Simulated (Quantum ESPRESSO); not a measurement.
# Bands by layer and vacuum level of bilayer T-MgBr2, part 3 of 6

Aim: the bands that angle-resolved photoemission would see on bilayer T-MgBr2, and the vacuum level.

Quantum ESPRESSO 7.5; DFT, PBEsol, plane waves, ultrasoft GBRV pseudopotentials, scalar-relativistic (the session's first sound run).

So far, gap on the k-mesh (eV): step 2 (the crystal that the slab is cut from) 4.12.

### 4. Self-consistent run

The self-consistent run comes first.

File scf.in:

```
&control
  calculation = 'scf'
  prefix = 'pes'
  outdir = './tmp'
  pseudo_dir = './pp'
  tprnfor = .true.
/
&system
  ibrav = 0
  nat = 6
  ntyp = 2
  ecutwfc = 40.0
  ecutrho = 200.0
  occupations = 'smearing'
  nbnd = 34
  smearing = 'fd'
  degauss = 0.00147
/
&electrons
  conv_thr = 3.6e-08
  mixing_beta = 0.3
  electron_maxstep = 120
  mixing_mode = 'local-TF'
/
ATOMIC_SPECIES
Br 79.9040 br_pbesol_v1.4.uspp.F.UPF
Mg 24.3050 mg_pbesol_v1.4.uspp.F.UPF
CELL_PARAMETERS angstrom
 3.810000230 0.000000000 0.000000000
 -1.905000110 3.299555450 0.000000000
 0.000000000 0.000000000 24.390002210
ATOMIC_POSITIONS crystal
Br 0.333333330 0.666666670 0.689750340
Mg 0.000000000 0.000000000 0.628166870
Br 0.666666670 0.333333330 0.566733790
Br 0.333333330 0.666666670 0.433266210
Mg 0.000000000 0.000000000 0.371833130
Br 0.666666670 0.333333330 0.310249660
K_POINTS automatic
12 12 1 0 0 0
```

Command:

```sh
OMP_NUM_THREADS=1 mpirun -n 4 pw.x -nk 4 -in scf.in > scf.out
```

The program printed:

```text
[banner, memory and clock lines left out]
Program PWSCF v.7.5 starts

          URL

     Message from routine setup:
     using ibrav=0 with symmetry is DISCOURAGED, use correct ibrav instead

     G-vector sticks info

     bravais-lattice index     =            0
     lattice parameter (alat)  =       7.1999  a.u.
     unit-cell volume          =    2069.1352 (a.u.)^3
     number of atoms/cell      =            6
     number of atomic types    =            2
     number of electrons       =        48.00
     number of Kohn-Sham states=           34
     kinetic-energy cutoff     =      40.0000  Ry
     charge density cutoff     =     200.0000  Ry
     scf convergence threshold =      3.6E-08
     mixing beta               =       0.3000
     number of iterations used =            8  local-TF  mixing
     Exchange-correlation= SLA  PW   PSX  PSC
                           (   1   4  10   8   0   0   0)

     celldm(1)=   7.199857  celldm(2)=   0.000000  celldm(3)=   0.000000
     celldm(4)=   0.000000  celldm(5)=   0.000000  celldm(6)=   0.000000

     crystal axes: (cart. coord. in units of alat)
               a(1) = (   1.000000   0.000000   0.000000 )
               a(2) = (  -0.500000   0.866025   0.000000 )
               a(3) = (   0.000000   0.000000   6.401575 )

     reciprocal axes: (cart. coord. in units 2 pi/alat)
               b(1) = (  1.000000  0.577351 -0.000000 )
               b(2) = (  0.000000  1.154701  0.000000 )
               b(3) = (  0.000000 -0.000000  0.156212 )

     PseudoPot. # 1 for Br read from file:
     ./pp/br_pbesol_v1.4.uspp.F.UPF
     Pseudo is Ultrasoft + core correction, Zval =  7.0
     Generated by new atomic code, or converted to UPF format
     Using radial grid of  879 points,  6 beta functions with:
                l(1) =   0
                l(2) =   0
                l(3) =   1
                l(4) =   1
                l(5) =   2
                l(6) =   2
     Q(r) pseudized with  8 coefficients,  rinner =    1.200   1.200   1.200
                                                       1.200   1.200

     PseudoPot. # 2 for Mg read from file:
     ./pp/mg_pbesol_v1.4.uspp.F.UPF
     Pseudo is Ultrasoft, Zval = 10.0
     Generated by new atomic code, or converted to UPF format
     Using radial grid of  821 points,  7 beta functions with:
                l(1) =   0
                l(2) =   0
                l(3) =   0
                l(4) =   1
                l(5) =   1
                l(6) =   2
                l(7) =   2
     Q(r) pseudized with  8 coefficients,  rinner =    1.200   1.200   1.200
                                                       1.200   1.200

     atomic species   valence    mass     pseudopotential
     Br                7.00    79.90400     Br( 1.00)
     Mg               10.00    24.30500     Mg( 1.00)

     12 Sym. Ops., with inversion, found

   Cartesian axes

     site n.     atom                  positions (alat units)
         1        Br     tau(   1) = (  -0.0000000   0.5773500   4.4154885  )
         2        Mg     tau(   2) = (   0.0000000   0.0000000   4.0212573  )
         3        Br     tau(   3) = (   0.5000000   0.2886750   3.6279889  )
         4        Br     tau(   4) = (  -0.0000000   0.5773500   2.7735861  )
         5        Mg     tau(   5) = (   0.0000000   0.0000000   2.3803177  )
         6        Br     tau(   6) = (   0.5000000   0.2886750   1.9860865  )

     number of k points=    19  Fermi-Dirac smearing, width (Ry)=  0.0015
                       cart. coord. in units 2pi/alat
        k(    1) = (   0.0000000   0.0000000   0.0000000), wk =   0.0138889
        k(    2) = (   0.0000000   0.0962251   0.0000000), wk =   0.0833333
        k(    3) = (   0.0000000   0.1924502   0.0000000), wk =   0.0833333
        k(    4) = (   0.0000000   0.2886753   0.0000000), wk =   0.0833333
        k(    5) = (   0.0000000   0.3849004   0.0000000), wk =   0.0833333
        k(    6) = (   0.0000000   0.4811254   0.0000000), wk =   0.0833333
        k(    7) = (   0.0000000  -0.5773505   0.0000000), wk =   0.0416667
        k(    8) = (   0.0833333   0.1443376   0.0000000), wk =   0.0833333
        k(    9) = (   0.0833333   0.2405627   0.0000000), wk =   0.1666667
        k(   10) = (   0.0833333   0.3367878   0.0000000), wk =   0.1666667
        k(   11) = (   0.0833333   0.4330129   0.0000000), wk =   0.1666667
        k(   12) = (   0.0833333   0.5292380   0.0000000), wk =   0.1666667
        k(   13) = (   0.1666667   0.2886753   0.0000000), wk =   0.0833333
        k(   14) = (   0.1666667   0.3849004   0.0000000), wk =   0.1666667
        k(   15) = (   0.1666667   0.4811254   0.0000000), wk =   0.1666667
        k(   16) = (   0.1666667   0.5773505   0.0000000), wk =   0.0833333
        k(   17) = (   0.2500000   0.4330129   0.0000000), wk =   0.0833333
        k(   18) = (   0.2500000   0.5292380   0.0000000), wk =   0.1666667
        k(   19) = (   0.3333333   0.5773505   0.0000000), wk =   0.0277778

     Dense  grid:    98847 G-vectors     FFT dimensions: (  36,  36, 216)

     Smooth grid:    70883 G-vectors     FFT dimensions: (  30,  30, 192)

     Initial potential from superposition of free atoms

     starting charge      47.3995, renormalised to      48.0000

     negative rho (up, down):  4.969E-04 0.000E+00
     Starting wfcs are   26 randomized atomic wfcs +    8 random wfcs

     per-process dynamical memory:   101.3 Mb

     Self-consistent Calculation

     iteration #  1     ecut=    40.00 Ry     beta= 0.30
     Davidson diagonalization with overlap
     ethr =  1.00E-02,  avg # of iterations =  6.4

     Threshold (ethr) on eigenvalues was too large:
     Diagonalizing with lowered threshold

     Davidson diagonalization with overlap
     ethr =  3.07E-04,  avg # of iterations =  9.2

     negative rho (up, down):  2.172E-04 0.000E+00

     total energy              =    -412.99057400 Ry
     estimated scf accuracy    <       0.14315448 Ry

     iteration #  2     ecut=    40.00 Ry     beta= 0.30
     Davidson diagonalization with overlap
     ethr =  2.98E-04,  avg # of iterations =  1.1

     negative rho (up, down):  6.592E-06 0.000E+00

     total energy              =    -412.92991226 Ry
     estimated scf accuracy    <       0.09793256 Ry

     iteration #  3     ecut=    40.00 Ry     beta= 0.30
     Davidson diagonalization with overlap
     ethr =  2.04E-04,  avg # of iterations =  2.0

     negative rho (up, down):  1.821E-06 0.000E+00

     total energy              =    -412.94325832 Ry
     estimated scf accuracy    <       0.00688897 Ry

[...]
estimated scf accuracy    <       0.00316962 Ry

     iteration #  5     ecut=    40.00 Ry     beta= 0.30
     Davidson diagonalization with overlap
     ethr =  6.60E-06,  avg # of iterations =  5.5

     negative rho (up, down):  5.713E-06 0.000E+00

     total energy              =    -412.94540736 Ry
     estimated scf accuracy    <       0.00118555 Ry

     iteration #  6     ecut=    40.00 Ry     beta= 0.30
     Davidson diagonalization with overlap
     c_bands:  3 eigenvalues not converged
     ethr =  2.47E-06,  avg # of iterations = 11.4

     negative rho (up, down):  6.796E-05 0.000E+00

     total energy              =    -412.94536903 Ry
     estimated scf accuracy    <       0.00040789 Ry

     iteration #  7     ecut=    40.00 Ry     beta= 0.30
     Davidson diagonalization with overlap
     ethr =  8.50E-07,  avg # of iterations =  6.4

     negative rho (up, down):  1.171E-04 0.000E+00

     total energy              =    -412.94545628 Ry
     estimated scf accuracy    <       0.00002915 Ry

     iteration #  8     ecut=    40.00 Ry     beta= 0.30
     Davidson diagonalization with overlap
     ethr =  6.07E-08,  avg # of iterations =  5.3

     negative rho (up, down):  2.939E-04 0.000E+00

     total energy              =    -412.94548187 Ry
     estimated scf accuracy    <       0.00000623 Ry

     iteration #  9     ecut=    40.00 Ry     beta= 0.30
     Davidson diagonalization with overlap
     ethr =  1.30E-08,  avg # of iterations =  2.2

     negative rho (up, down):  2.921E-04 0.000E+00

     total energy              =    -412.94548209 Ry
     estimated scf accuracy    <       0.00000178 Ry

     iteration # 10     ecut=    40.00 Ry     beta= 0.30
     Davidson diagonalization with overlap
     ethr =  3.70E-09,  avg # of iterations =  4.3

     negative rho (up, down):  1.723E-04 0.000E+00

     total energy              =    -412.94548218 Ry
     estimated scf accuracy    <       0.00000049 Ry

     iteration # 11     ecut=    40.00 Ry     beta= 0.30
     Davidson diagonalization with overlap
     ethr =  1.03E-09,  avg # of iterations =  3.9

     negative rho (up, down):  1.449E-04 0.000E+00

     total energy              =    -412.94548223 Ry
     estimated scf accuracy    <       0.00000010 Ry

     iteration # 12     ecut=    40.00 Ry     beta= 0.30
     Davidson diagonalization with overlap
     ethr =  2.18E-10,  avg # of iterations =  6.0

     negative rho (up, down):  1.194E-04 0.000E+00

     total energy              =    -412.94548225 Ry
     estimated scf accuracy    <       0.00000010 Ry

     iteration # 13     ecut=    40.00 Ry     beta= 0.30
     Davidson diagonalization with overlap
     ethr =  2.04E-10,  avg # of iterations =  2.0

     negative rho (up, down):  9.309E-05 0.000E+00

     End of self-consistent calculation

          k = 0.0000 0.0000 0.0000 (  8859 PWs)   bands (ev):

   -76.0554 -76.0554 -43.0129 -43.0129 -43.0113 -43.0113 -43.0113 -43.0113
   -16.0119 -15.9378 -15.4704 -15.3871  -5.4565  -5.0509  -3.1211  -2.6462
    -2.6462  -2.5998  -2.5998  -2.4429  -2.3039  -2.3039  -2.2624  -2.2624
     2.3734   2.9533   3.6928   3.7140   4.7253   4.9845   5.7456   6.6159
     6.6196   6.7054

          k = 0.0000 0.0962 0.0000 (  8859 PWs)   bands (ev):

   -76.0553 -76.0553 -43.0129 -43.0129 -43.0116 -43.0116 -43.0114 -43.0114
   -15.9772 -15.9045 -15.4503 -15.3695  -5.4119  -5.0321  -3.2344  -2.9321
    -2.7455  -2.7208  -2.6687  -2.5804  -2.4977  -2.3463  -2.3298  -2.2804
     2.6844   3.2027   3.9890   4.0163   4.8102   5.0488   5.7697   6.3370
     6.3520   6.7488

          k = 0.0000 0.1925 0.0000 (  8853 PWs)   bands (ev):

   -76.0553 -76.0553 -43.0128 -43.0128 -43.0122 -43.0122 -43.0115 -43.0115
   -15.8786 -15.8103 -15.3957 -15.3222  -5.2947  -5.0052  -3.7173  -3.5467
    -3.1381  -3.0008  -2.8998  -2.8366  -2.7595  -2.4115  -2.3838  -2.3455
     3.3507   3.6877   4.5257   4.5808   5.0616   5.2071   5.7405   5.8993
     6.2313   6.7321

          k = 0.0000 0.2887 0.0000 (  8805 PWs)   bands (ev):

   -76.0553 -76.0553 -43.0130 -43.0130 -43.0127 -43.0127 -43.0117 -43.0117
   -15.7332 -15.6726 -15.3223 -15.2607  -5.1892  -5.0626  -4.3910  -4.1905
    -3.6385  -3.3955  -3.1095  -3.0367  -2.7816  -2.5323  -2.4680  -2.4503
     3.7525   3.9295   4.4022   4.6349   5.3575   5.6041   5.8187   6.0264
     6.5670   6.7511

          k = 0.0000 0.3849 0.0000 (  8838 PWs)   bands (ev):

[...]
6.6184   7.0697

          k = 0.0000 0.4811 0.0000 (  8830 PWs)   bands (ev):

[...]
7.0603   7.1749

          k = 0.0000-0.5774 0.0000 (  8860 PWs)   bands (ev):

[...]
7.1357   7.5335

          k = 0.0833 0.1443 0.0000 (  8843 PWs)   bands (ev):

[...]
6.1119   6.7813

          k = 0.0833 0.2406 0.0000 (  8832 PWs)   bands (ev):

[...]
6.2436   6.5364

          k = 0.0833 0.3368 0.0000 (  8812 PWs)   bands (ev):

[...]
6.7044   6.7379

          k = 0.0833 0.4330 0.0000 (  8844 PWs)   bands (ev):

[...]
6.7743   7.1282

          k = 0.0833 0.5292 0.0000 (  8846 PWs)   bands (ev):

[...]
6.9873   7.1853

          k = 0.1667 0.2887 0.0000 (  8821 PWs)   bands (ev):

[...]
6.2023   6.5667

          k = 0.1667 0.3849 0.0000 (  8820 PWs)   bands (ev):

[...]
6.8192   6.8859

          k = 0.1667 0.4811 0.0000 (  8845 PWs)   bands (ev):

[...]
6.8468   7.1751

          k = 0.1667 0.5774 0.0000 (  8860 PWs)   bands (ev):

[...]
6.7751   7.0288

          k = 0.2500 0.4330 0.0000 (  8845 PWs)   bands (ev):

[...]
7.0795   7.1880

          k = 0.2500 0.5292 0.0000 (  8845 PWs)   bands (ev):

   -76.0552 -76.0552 -43.0141 -43.0141 -43.0131 -43.0131 -43.0123 -43.0123
   -15.2859 -15.2668 -15.1907 -15.1813  -5.3931  -5.3690  -4.9354  -4.7490
    -4.5370  -4.4351  -3.9474  -3.8083  -3.2613  -2.9833  -2.8586  -2.7246
     3.9288   4.2206   5.3504   5.6307   5.9891   6.0794   6.4780   6.9437
     7.3318   7.3932

          k = 0.3333 0.5774 0.0000 (  8847 PWs)   bands (ev):

   -76.0552 -76.0552 -43.0137 -43.0137 -43.0137 -43.0137 -43.0123 -43.0123
   -15.2284 -15.2284 -15.2024 -15.2024  -5.3095  -5.2075  -4.8377  -4.8377
    -4.6435  -4.6435  -4.1657  -4.0082  -3.1076  -3.1076  -2.8007  -2.8007
     3.9105   4.3621   5.5060   5.5060   6.1664   6.1664   6.8938   7.4536
     7.6655   7.6905

     the Fermi energy is     0.0018 ev

!    total energy              =    -412.94548223 Ry
     estimated scf accuracy    <       0.00000001 Ry
     smearing contrib. (-TS)   =       0.00000000 Ry
     internal energy E=F+TS    =    -412.94548223 Ry

     The total energy is F=E-TS. E is the sum of the following terms:
     one-electron contribution =   -1608.03722350 Ry
     hartree contribution      =     803.23869834 Ry
     xc contribution           =    -112.15242791 Ry
     ewald contribution        =     504.00547085 Ry

     convergence has been achieved in  13 iterations

     negative rho (up, down):  9.309E-05 0.000E+00

     Forces acting on atoms (cartesian axes, Ry/au):

     atom    1 type  1   force =     0.00000000    0.00000000    0.00111143
     atom    2 type  2   force =     0.00000000    0.00000000    0.00095789
     atom    3 type  1   force =     0.00000000    0.00000000   -0.00022501
     atom    4 type  1   force =     0.00000000    0.00000000    0.00022501
     atom    5 type  2   force =    -0.00000000   -0.00000000   -0.00095789
     atom    6 type  1   force =     0.00000000    0.00000000   -0.00111143

     Total force =     0.002099     Total SCF correction =     0.000396
     SCF correction compared to forces is large: reduce conv_thr to get better values

     XML data file, charge density, pseudopotentials, collected wavefunctions

                                        0.00s GPU  (     497 calls)
```

Wall time 48 s (4 MPI ranks of Intel Xeon Platinum 8375C at 2.90GHz (Ice Lake), shared host); 3.2 min of CPU time.

Numbers from this step:

| Item | Value |
| --- | --- |
| free energy | -5618.4095 eV |
| Fermi energy | 0.001803 eV |

### 5. Planar potential and vacuum level

pp.x writes the bare plus Hartree potential and average.x takes its planar mean, whose flat part in the vacuum is the vacuum level.

File pp.in:

```
&inputpp
  prefix = 'pes'
  outdir = './tmp'
  filplot = 'v.dat'
  plot_num = 11
/
```

File average.in:

```
1
v.dat
1.0
400
3
3.779
```

Command:

```sh
OMP_NUM_THREADS=1 pp.x -in pp.in > pp.out
OMP_NUM_THREADS=1 average.x < average.in > average.out
```

The program printed:

```text
[banner, memory and clock lines left out]
Program POST-PROC v.7.5 starts

          URL

     ./tmp/pes.save/

     IMPORTANT: XC functional enforced from input :
     Exchange-correlation= PBESOL
                           (   1   4  10   8   0   0   0)
     Any further DFT definition will be discarded
     Please, verify this is what you really want

     G-vector sticks info

     negative rho (up, down):  9.309E-05 0.000E+00

     Calling punch_plot, plot_num =  11
     Writing data to file  v.dat
     Message from routine chdens:
     namelist plot not found or invalid, exiting
```

Wall time 3.4 s (1 MPI rank).

This step gave:

| Property | Result |
| --- | --- |
| ionisation potential, upper face | 7.335 eV |
| upper vacuum level less the lowest empty level (Kohn–Sham affinity) | 2.699 eV |
| ionisation potential, lower face | 7.335 eV |

From the valence-band maximum. The planar mean, electrostatic potential by z:

```csv
z (Å),"planar mean, electrostatic potential (eV)"
0.0,7.33
0.5,7.33
1.0,7.33
1.5,7.33
2.0,7.33
2.5,7.33
3.0,7.33
3.5,7.33
4.0,7.33
4.5,7.33
5.0,7.32
5.5,7.28
6.0,7.04
6.5,5.85
7.0,1.51
7.5,9.01
8.0,0.573
8.5,-0.835
9.0,-4.68
9.5,-1.81
10.0,-1.30
10.5,8.68
11.0,2.51
11.5,5.02
12.0,6.78
12.5,6.62
13.0,4.08
13.5,4.63
14.0,6.90
14.5,-1.20
15.0,-2.86
15.5,-4.10
16.0,-0.629
16.5,3.27
17.0,7.66
17.5,2.33
18.0,6.29
18.5,7.13
19.0,7.29
19.5,7.33
20.0,7.33
20.5,7.33
21.0,7.33
21.5,7.33
22.0,7.33
22.5,7.33
23.0,7.33
23.5,7.33
24.0,7.33
```

[end of part 3 of 6]

[Logs are printed without paths, hosts, clocks, repeated set-up lines and the standing remarks that a program may print on its own settings, such as how far it seeks lower states.]

[Hosts, paths, dates, database ids (printed as entryN), source tags and the programs' standing remarks are cut or masked in the printed files.]

[Maps of the electrostatic potential energy from the unnamed code leave out the sawtooth potential of an applied field or a dipole correction, so their vacuum need not be flat; work functions include it.]
